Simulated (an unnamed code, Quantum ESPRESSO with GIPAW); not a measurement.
# VCl3O: NMR parameters from first principles

Aim: the magnetic shielding tensor of every site in VCl3O and the field gradients at its nuclei.

**The experiment.** The 51V shift is 7 ppm against VOCl3, in “DFT investigation of 3d transition metal NMR shielding tensors in diamagnetic systems using the gauge-including projector augmented-wave method” (2007; arXiv:cond-mat/0703553), quoting earlier work.

Method: DFT, PBEsol, plane-wave PAW (pslibrary 1.0.0 recipes), scalar-relativistic, GIPAW; a patched development version of the program, in Quantum ESPRESSO with GIPAW 8.0dev (patched build).

### 1. Starting point

The structure is orthorhombic, space group Pnma (No. 62). The conventional cell has a = 4.964 Å, b = 9.377 Å, c = 11.533 Å, α = 90.00°, β = 90.00°, γ = 90.00°. Nearest to V lie 1 O at 1.57 Å and 3 Cl at 2.13 Å. Nearest to Cl lie 1 V at 2.13 Å. O has 1 V at 1.57 Å nearest. Farther neighbours and most contacts between anions are not listed.

The cell is a computed entry of the Materials Project.

This structure had its atoms relaxed beforehand (DFT, PBEsol, plane-wave PAW, default files (PAW set soft_2), scalar-relativistic, the unnamed code), starting from the database entry, since shieldings follow bond lengths closely.

### 2. The SCF step

The shielding is a linear response of the occupied states, which this run provides. It is converged far beyond what an energy needs, since the response uses the wavefunctions themselves. No empty states are asked for: the response is solved without them. The mesh has a spacing of 0.28 Å⁻¹ at most. The PAW files were made with ld1.x from the pslibrary 1.0.0 recipes, with GIPAW reconstruction switched on.

Input file run_scf.py:

```python
from ase import Atoms
from ase.calculators.espresso import Espresso, EspressoProfile

atoms = Atoms(
    ['V', 'V', 'V', 'V', 'Cl', 'Cl', 'Cl', 'Cl', 'Cl', 'Cl', 'Cl', 'Cl', 'Cl', 'Cl', 'Cl', 'Cl', 'O', 'O', 'O', 'O'],
    cell=[
        [4.96398277, 0.00000000, 0.00000000],
        [0.00000000, 9.37686286, 0.00000000],
        [0.00000000, 0.00000000, 11.53302141],
    ],
    scaled_positions=[
        [0.64158185, 0.25000000, 0.04244671],
        [0.14158185, 0.25000000, 0.45755329],
        [0.35841815, 0.75000000, 0.95755329],
        [0.85841815, 0.75000000, 0.54244671],
        [0.22705934, 0.56219021, 0.87084810],
        [0.77294066, 0.43780979, 0.12915190],
        [0.72705934, 0.56219021, 0.62915190],
        [0.22705934, 0.93780979, 0.87084810],
        [0.72705934, 0.93780979, 0.62915190],
        [0.27294066, 0.06219021, 0.37084810],
        [0.27294066, 0.43780979, 0.37084810],
        [0.77294066, 0.06219021, 0.12915190],
        [0.76366669, 0.25000000, 0.86543419],
        [0.23633331, 0.75000000, 0.13456581],
        [0.26366669, 0.25000000, 0.63456581],
        [0.73633331, 0.75000000, 0.36543419],
        [0.32582165, 0.25000000, 0.04469938],
        [0.82582165, 0.25000000, 0.45530062],
        [0.67417835, 0.75000000, 0.95530062],
        [0.17417835, 0.75000000, 0.54469938],
    ],
    pbc=True,
)
atoms.calc = Espresso(
    profile=EspressoProfile(command='mpirun -np 8 pw.x -nk 8', pseudo_dir='./'),
    pseudopotentials={
        'V': 'V.pbesol-spnl-kjpaw_psl.1.0.0-gipaw.UPF',
        'Cl': 'Cl.pbesol-n-kjpaw_psl.1.0.0-gipaw.UPF',
        'O': 'O.pbesol-n-kjpaw_psl.1.0.0-gipaw.UPF',
    },
    input_data={
        'control': {'calculation': 'scf', 'prefix': 'x', 'outdir': './tmp/'},
        'system': {'ecutwfc': 55, 'ecutrho': 650, 'nbnd': 80},
        'electrons': {'conv_thr': 1.0e-10, 'mixing_beta': 0.7, 'electron_maxstep': 100},
    },
    kpts=(5, 3, 2),
    koffset=(1, 1, 1),
)
print('energy', atoms.get_potential_energy(), 'eV')
```

ASE writes espresso.pwi from it and starts pw.x, whose log goes to espresso.pwo.

Started as:

```console
$ python run_scf.py
```

The log of the run:

```text
Warning: card &CELL ignored
Warning: card &FCP ignored
Warning: card &RISM ignored

     using ibrav=0 with symmetry is DISCOURAGED, use correct ibrav instead

     suboptimal parallelization: some nodes have no k-points

     bravais-lattice index     =            0
     lattice parameter (alat)  =       9.3806  a.u.
     unit-cell volume          =    3622.6596 (a.u.)^3
     number of atoms/cell      =           20
     number of atomic types    =            3
     number of electrons       =       160.00
     number of Kohn-Sham states=           80
     kinetic-energy cutoff     =      55.0000  Ry
     charge density cutoff     =     650.0000  Ry
     scf convergence threshold =      1.0E-10
     mixing beta               =       0.7000
     number of iterations used =            8  plain     mixing
     Exchange-correlation= SLA-PW-PSX-PSC
                           (   1   4  10   8   0   0   0)
[...]
V                13.00    50.94150     V ( 1.00)
     Cl                7.00    35.45000     Cl( 1.00)
     O                 6.00    15.99900     O ( 1.00)

      8 Sym. Ops., with inversion, found ( 6 have fractional translation)
[...]
number of k points=     6
[...]
Dense  grid:  1013575 G-vectors     FFT dimensions: (  80, 144, 180)

     Smooth grid:   199589 G-vectors     FFT dimensions: (  48,  90, 108)

     Initial potential from superposition of free atoms

     starting charge     159.9965, renormalised to     160.0000
     Starting wfcs are  104 randomized atomic wfcs

     Self-consistent Calculation

     iteration #  1     ecut=    55.00 Ry     beta= 0.70
     Davidson diagonalization with overlap
     ethr =  1.00E-02,  avg # of iterations =  2.0

     total energy              =   -1946.10706112 Ry
     estimated scf accuracy    <       4.24039873 Ry

     iteration #  2     ecut=    55.00 Ry     beta= 0.70
     Davidson diagonalization with overlap
     ethr =  2.65E-03,  avg # of iterations = 10.5

     total energy              =   -1938.87180311 Ry
     estimated scf accuracy    <     119.10064973 Ry

     iteration #  3     ecut=    55.00 Ry     beta= 0.70
     Davidson diagonalization with overlap
     ethr =  2.65E-03,  avg # of iterations =  9.5

     total energy              =   -1948.92683413 Ry
     estimated scf accuracy    <       0.90722395 Ry

[...]
negative rho (up, down):  8.043E-05 0.000E+00

[...]
negative rho (up, down):  7.558E-05 0.000E+00

[...]
negative rho (up, down):  2.071E-04 0.000E+00

[...]
total energy              =   -1949.15243773 Ry
[...]
iteration # 29     ecut=    55.00 Ry     beta= 0.70
     Davidson diagonalization with overlap
     ethr =  7.70E-13,  avg # of iterations =  2.0

     negative rho (up, down):  3.188E-04 0.000E+00

     total energy              =   -1949.15243773 Ry
     estimated scf accuracy    <          6.9E-10 Ry

     iteration # 30     ecut=    55.00 Ry     beta= 0.70
     Davidson diagonalization with overlap
     ethr =  4.31E-13,  avg # of iterations =  6.3

     negative rho (up, down):  3.188E-04 0.000E+00

     End of self-consistent calculation
     [one-electron energies left out]

!    total energy              =   -1949.15243773 Ry
     total all-electron energy =    -19247.595513 Ry
     estimated scf accuracy    <          4.4E-12 Ry

     The total energy is the sum of the following terms:
     one-electron contribution =    -785.97901199 Ry
     hartree contribution      =     437.62239873 Ry
     xc contribution           =    -237.01561462 Ry
     ewald contribution        =    -525.30182406 Ry
     one-center paw contrib.   =    -838.47838580 Ry

     convergence has been achieved in  30 iterations
[...]
JOB DONE.
```

Wall time 5.5 min (8 MPI ranks of Arm Neoverse V2, shared host); peak memory 8 GiB.

It converged in 30 cycles to an estimated accuracy of 4e-12 Ry, on 6 irreducible k-points.

### 3. GIPAW: job nmr

A uniform field breaks periodicity, so gipaw.x applies it as a wave of small q and takes the limit. It solves for the first-order states, builds the induced current and gets the field at each nucleus by Biot–Savart; the PAW spheres add what the smooth waves miss near the nuclei. pawproj makes the reconstruction use the PAW data sets' own projectors.

Input file nmr.in:

```
&inputgipaw
  job = 'nmr'
  prefix = 'x'
  tmp_dir = './tmp/'
  restart_mode = 'from_scratch'
  verbosity = 'low'
  q_gipaw = 0.01
  spline_ps = .true.
  conv_threshold = 1.0d-14
  use_nmr_macroscopic_shape = .false.
  pawproj(1) = .true.
  pawproj(2) = .true.
  pawproj(3) = .true.
/
```

Started as:

```console
$ mpirun -np 8 gipaw.x -in nmr.in > nmr.out
```

The log of the run:

```text
[banner, memory and clock lines left out]
[a note of our patched build left out]

     Parallelizing q-star over 1 images

     IMPORTANT: XC functional enforced from input :
     Exchange-correlation= PBESOL
                           (   1   4  10   8   0   0   0)
     Any further DFT definition will be discarded
     Please, verify this is what you really want

     negative rho (up, down):  3.188E-04 0.000E+00
[...]
alpha_pv=    126.7015 eV

     spline_ps is .false., expect some extrapolation errors

     q-space interpolation up to    66.00 Rydberg

     GIPAW job: nmr
     NMR macroscopic correction: no
[...]
Computing the magnetic susceptibility     isolve=0    ethr=  0.1000E-13
     Starting from scratch
     k-point #    1 of     6      pool #  1    cpu time:       3.1
[...]
End of magnetic susceptibility calculation

     f-sum rule (1st term):
          -162.5741          0.0000          0.0000
             0.0000       -163.8749          0.0000
             0.0000          0.0000       -163.8866

     f-sum rule (2nd term):
            -5.4675          0.0000          0.0000
             0.0000         -4.1666          0.0000
             0.0000          0.0000         -4.1548

     f-sum rule (should be  -168.0371):
          -168.0416          0.0000          0.0000
             0.0000       -168.0415          0.0000
             0.0000          0.0000       -168.0415

[... susceptibilities left out ...]
     Contributions to the NMR chemical shifts: -------------------------------

     Macroscopic shape contribution in ppm:                    0.00
             0.0000          0.0000          0.0000
             0.0000          0.0000          0.0000
             0.0000          0.0000          0.0000

     Core contribution in ppm:

     Atom  1  V   pos: (  0.641582  0.472245  0.098618)  core sigma:        1480.74
     Atom  2  V   pos: (  0.141582  0.472245  1.063052)  core sigma:        1480.74
     Atom  3  V   pos: (  0.358418  1.416735  2.224722)  core sigma:        1480.74
     Atom  4  V   pos: (  0.858418  1.416735  1.260288)  core sigma:        1480.74
     Atom  5  Cl  pos: (  0.227059  1.061966  2.023277)  core sigma:        1049.87
     Atom  6  Cl  pos: (  0.772941  0.827014  0.300064)  core sigma:        1049.87
     Atom  7  Cl  pos: (  0.727059  1.061966  1.461734)  core sigma:        1049.87
     Atom  8  Cl  pos: (  0.227059  1.771504  2.023277)  core sigma:        1049.87
     Atom  9  Cl  pos: (  0.727059  1.771504  1.461734)  core sigma:        1049.87
     Atom 10  Cl  pos: (  0.272941  0.117476  0.861606)  core sigma:        1049.87
     Atom 11  Cl  pos: (  0.272941  0.827014  0.861606)  core sigma:        1049.87
     Atom 12  Cl  pos: (  0.772941  0.117476  0.300064)  core sigma:        1049.87
     Atom 13  Cl  pos: (  0.763667  0.472245  2.010698)  core sigma:        1049.87
     Atom 14  Cl  pos: (  0.236333  1.416735  0.312642)  core sigma:        1049.87
     Atom 15  Cl  pos: (  0.263667  0.472245  1.474312)  core sigma:        1049.87
     Atom 16  Cl  pos: (  0.736333  1.416735  0.849028)  core sigma:        1049.87
     Atom 17  O   pos: (  0.325822  0.472245  0.103852)  core sigma:         270.50
     Atom 18  O   pos: (  0.825822  0.472245  1.057818)  core sigma:         270.50
     Atom 19  O   pos: (  0.674178  1.416735  2.219488)  core sigma:         270.50
     Atom 20  O   pos: (  0.174178  1.416735  1.265522)  core sigma:         270.50

     Bare contribution in ppm:

     Atom  1  V   pos: (  0.641582  0.472245  0.098618)  bare sigma:        -473.58
[...]
Atom  2  V   pos: (  0.141582  0.472245  1.063052)  bare sigma:        -473.58
[...]
Atom  3  V   pos: (  0.358418  1.416735  2.224722)  bare sigma:        -473.58
[...]
Atom  4  V   pos: (  0.858418  1.416735  1.260288)  bare sigma:        -473.58
[...]
Atom  5  Cl  pos: (  0.227059  1.061966  2.023277)  bare sigma:          -4.06
[...]
Atom  6  Cl  pos: (  0.772941  0.827014  0.300064)  bare sigma:          -4.06
[...]
Atom  7  Cl  pos: (  0.727059  1.061966  1.461734)  bare sigma:          -4.06
[...]
Atom  8  Cl  pos: (  0.227059  1.771504  2.023277)  bare sigma:          -4.06
[...]
Atom  9  Cl  pos: (  0.727059  1.771504  1.461734)  bare sigma:          -4.06
[...]
Atom 10  Cl  pos: (  0.272941  0.117476  0.861606)  bare sigma:          -4.06
[...]
Atom 11  Cl  pos: (  0.272941  0.827014  0.861606)  bare sigma:          -4.06
[...]
Atom 12  Cl  pos: (  0.772941  0.117476  0.300064)  bare sigma:          -4.06
[...]
Atom 13  Cl  pos: (  0.763667  0.472245  2.010698)  bare sigma:          -3.56
[...]
Atom 14  Cl  pos: (  0.236333  1.416735  0.312642)  bare sigma:          -3.56
[...]
Atom 15  Cl  pos: (  0.263667  0.472245  1.474312)  bare sigma:          -3.56
[...]
Atom 16  Cl  pos: (  0.736333  1.416735  0.849028)  bare sigma:          -3.56
[...]
Atom 13  Cl  pos: (  0.763667  0.472245  2.010698)  para_oo sigma:           8.19
[...]
Atom 14  Cl  pos: (  0.236333  1.416735  0.312642)  para_oo sigma:           8.19
[...]
Atom 15  Cl  pos: (  0.263667  0.472245  1.474312)  para_oo sigma:           8.19
[...]
Atom 16  Cl  pos: (  0.736333  1.416735  0.849028)  para_oo sigma:           8.19
[...]
Atom 17  O   pos: (  0.325822  0.472245  0.103852)  para_oo sigma:           4.95
[...]
Atom 18  O   pos: (  0.825822  0.472245  1.057818)  para_oo sigma:           4.95
[...]
Atom 19  O   pos: (  0.674178  1.416735  2.219488)  para_oo sigma:           4.95
[...]
Atom 20  O   pos: (  0.174178  1.416735  1.265522)  para_oo sigma:           4.95
[...]
Paramagnetic US L_R Q_R contribution in ppm:

     Atom  1  V   pos: (  0.641582  0.472245  0.098618)  para_lq sigma:       -1143.86
[...]
Atom  2  V   pos: (  0.141582  0.472245  1.063052)  para_lq sigma:       -1143.86
[...]
Atom  3  V   pos: (  0.358418  1.416735  2.224722)  para_lq sigma:       -1143.86
[...]
Atom  4  V   pos: (  0.858418  1.416735  1.260288)  para_lq sigma:       -1143.86
[...]
Atom  5  Cl  pos: (  0.227059  1.061966  2.023277)  para_lq sigma:          79.68
[...]
Atom  6  Cl  pos: (  0.772941  0.827014  0.300064)  para_lq sigma:          79.68
[...]
Atom  7  Cl  pos: (  0.727059  1.061966  1.461734)  para_lq sigma:          79.68
[...]
Atom  8  Cl  pos: (  0.227059  1.771504  2.023277)  para_lq sigma:          79.68
[...]
Atom  9  Cl  pos: (  0.727059  1.771504  1.461734)  para_lq sigma:          79.68
[...]
Atom 10  Cl  pos: (  0.272941  0.117476  0.861606)  para_lq sigma:          79.68
[...]
Atom 11  Cl  pos: (  0.272941  0.827014  0.861606)  para_lq sigma:          79.68
[...]
Atom 12  Cl  pos: (  0.772941  0.117476  0.300064)  para_lq sigma:          79.68
[...]
Atom 13  Cl  pos: (  0.763667  0.472245  2.010698)  para_lq sigma:          81.63
[...]
Atom 14  Cl  pos: (  0.236333  1.416735  0.312642)  para_lq sigma:          81.63
[...]
Atom 15  Cl  pos: (  0.263667  0.472245  1.474312)  para_lq sigma:          81.63
[...]
Atom 16  Cl  pos: (  0.736333  1.416735  0.849028)  para_lq sigma:          81.63
[...]
Atom 17  O   pos: (  0.325822  0.472245  0.103852)  para_lq sigma:        -339.54
[...]
Atom 18  O   pos: (  0.825822  0.472245  1.057818)  para_lq sigma:        -339.54
[...]
Atom 19  O   pos: (  0.674178  1.416735  2.219488)  para_lq sigma:        -339.54
[...]
Atom 20  O   pos: (  0.174178  1.416735  1.265522)  para_lq sigma:        -339.54
[...]
Total NMR chemical shifts in ppm: ---------------------------------------
     (adopting the Simpson convention for anisotropy and asymmetry)-----------

     Atom  1  V   pos: (  0.641582  0.472245  0.098618)  Total sigma:       -1929.96
         -2387.9366          0.0000          1.0858
            -0.0000      -1704.1303         -0.0000
             0.6885         -0.0000      -1697.8114

     V       1    anisotropy:   -686.97    eta:    0.0138
[...]
Atom  2  V   pos: (  0.141582  0.472245  1.063052)  Total sigma:       -1929.96
[... its tensor is left out ...]
     Atom  3  V   pos: (  0.358418  1.416735  2.224722)  Total sigma:       -1929.96
[... its tensor is left out ...]
     Atom  4  V   pos: (  0.858418  1.416735  1.260288)  Total sigma:       -1929.96
[... its tensor is left out ...]
     Atom  5  Cl  pos: (  0.227059  1.061966  2.023277)  Total sigma:         -10.83
          -661.9803        352.3876        227.8399
           391.0771        332.8341         23.6445
           239.6115         24.5630        296.6432

     Cl      5    anisotropy:  -1223.72    eta:    0.2746
[...]
Atom  6  Cl  pos: (  0.772941  0.827014  0.300064)  Total sigma:         -10.83
[... its tensor is left out ...]
     Atom  7  Cl  pos: (  0.727059  1.061966  1.461734)  Total sigma:         -10.83
[... its tensor is left out ...]
     Atom  8  Cl  pos: (  0.227059  1.771504  2.023277)  Total sigma:         -10.83
[... its tensor is left out ...]
     Atom  9  Cl  pos: (  0.727059  1.771504  1.461734)  Total sigma:         -10.83
[... its tensor is left out ...]
     Atom 10  Cl  pos: (  0.272941  0.117476  0.861606)  Total sigma:         -10.83
[... its tensor is left out ...]
     Atom 11  Cl  pos: (  0.272941  0.827014  0.861606)  Total sigma:         -10.83
[... its tensor is left out ...]
     Atom 12  Cl  pos: (  0.772941  0.117476  0.300064)  Total sigma:         -10.83
[... its tensor is left out ...]
     Atom 13  Cl  pos: (  0.763667  0.472245  2.010698)  Total sigma:          -1.91
          -655.5801          0.0000       -424.6066
             0.0000        282.2101          0.0000
          -429.3724         -0.0000        367.6411

     Cl     13    anisotropy:  -1212.66    eta:    0.2971
[...]
Atom 14  Cl  pos: (  0.236333  1.416735  0.312642)  Total sigma:          -1.91
[... its tensor is left out ...]
     Atom 15  Cl  pos: (  0.263667  0.472245  1.474312)  Total sigma:          -1.91
[... its tensor is left out ...]
     Atom 16  Cl  pos: (  0.736333  1.416735  0.849028)  Total sigma:          -1.91
[... its tensor is left out ...]
     Atom 17  O   pos: (  0.325822  0.472245  0.103852)  Total sigma:        -877.32
            13.1210         -0.0000        -16.8260
            -0.0000      -1325.9624          0.0000
           -26.3023          0.0000      -1319.1159

     O      17    anisotropy:   1336.18    eta:    0.0073
[...]
Atom 18  O   pos: (  0.825822  0.472245  1.057818)  Total sigma:        -877.32
[... its tensor is left out ...]
     Atom 19  O   pos: (  0.674178  1.416735  2.219488)  Total sigma:        -877.32
[... its tensor is left out ...]
     Atom 20  O   pos: (  0.174178  1.416735  1.265522)  Total sigma:        -877.32
[... its tensor is left out ...]
```

It took 47 min on 8 MPI ranks; peak memory 3.8 GiB.

The f-sum rule is met to 0.0045 of 168.0 (0.003 %). Converged shieldings require that this miss be small, but a small miss does not prove them.

From the symmetric part of each tensor, with principal values σ11 ≤ σ22 ≤ σ33: σ_iso is their mean, the span is σ33 − σ11 and the skew 3(σ_iso − σ22)/span. (gipaw.x prints an anisotropy in another convention.)

| site | atom no. | atoms in cell | σ_iso (ppm) | span (ppm) | skew |
| --- | --- | --- | --- | --- | --- |
| V | 1 | 4 | -1930 | 690 | -0.98 |
| Cl(1) | 5 | 8 | -10.8 | 1335.7 | -0.66 |
| Cl(2) | 13 | 4 | -1.9 | 1332.8 | -0.64 |
| O | 17 | 4 | -877.3 | 1339.4 | 0.99 |

The macroscopic shape term is switched off. For a spherical sample the valence susceptibility of this run would add about 4 ppm to every site, a rough estimate, since the susceptibility converges slowly and lacks part of the PAW terms. Differences within the crystal don't depend on it, but shieldings of different compounds can't be compared to better than a few ppm without it.

In this run the largest span is that of O (site symmetry m), with principal values -1326.0, -1319.5 and 13.5 ppm. On V the least shielded direction lies along its short bond to O. On Cl(1) the most shielded direction lies along its short bond to V: a field along the bond can't mix the bonding orbital with those across it, so the paramagnetic term is smallest there.

(Continued in part 2 of 2.)

[Banner, clock, file and message-heading lines were taken out of the pw.x and gipaw.x logs.]

[Logs are printed without paths, hosts, clocks, repeated set-up lines and the standing remarks that a program may print on its own settings, such as how far it seeks lower states.]

[Hosts, paths, dates, database ids (printed as entryN), source tags and the programs' standing remarks are cut or masked in the printed files.]

[Where no reference line passes its bar on scatter, no shift is given, so a measured shift of this compound may stand uncompared.]
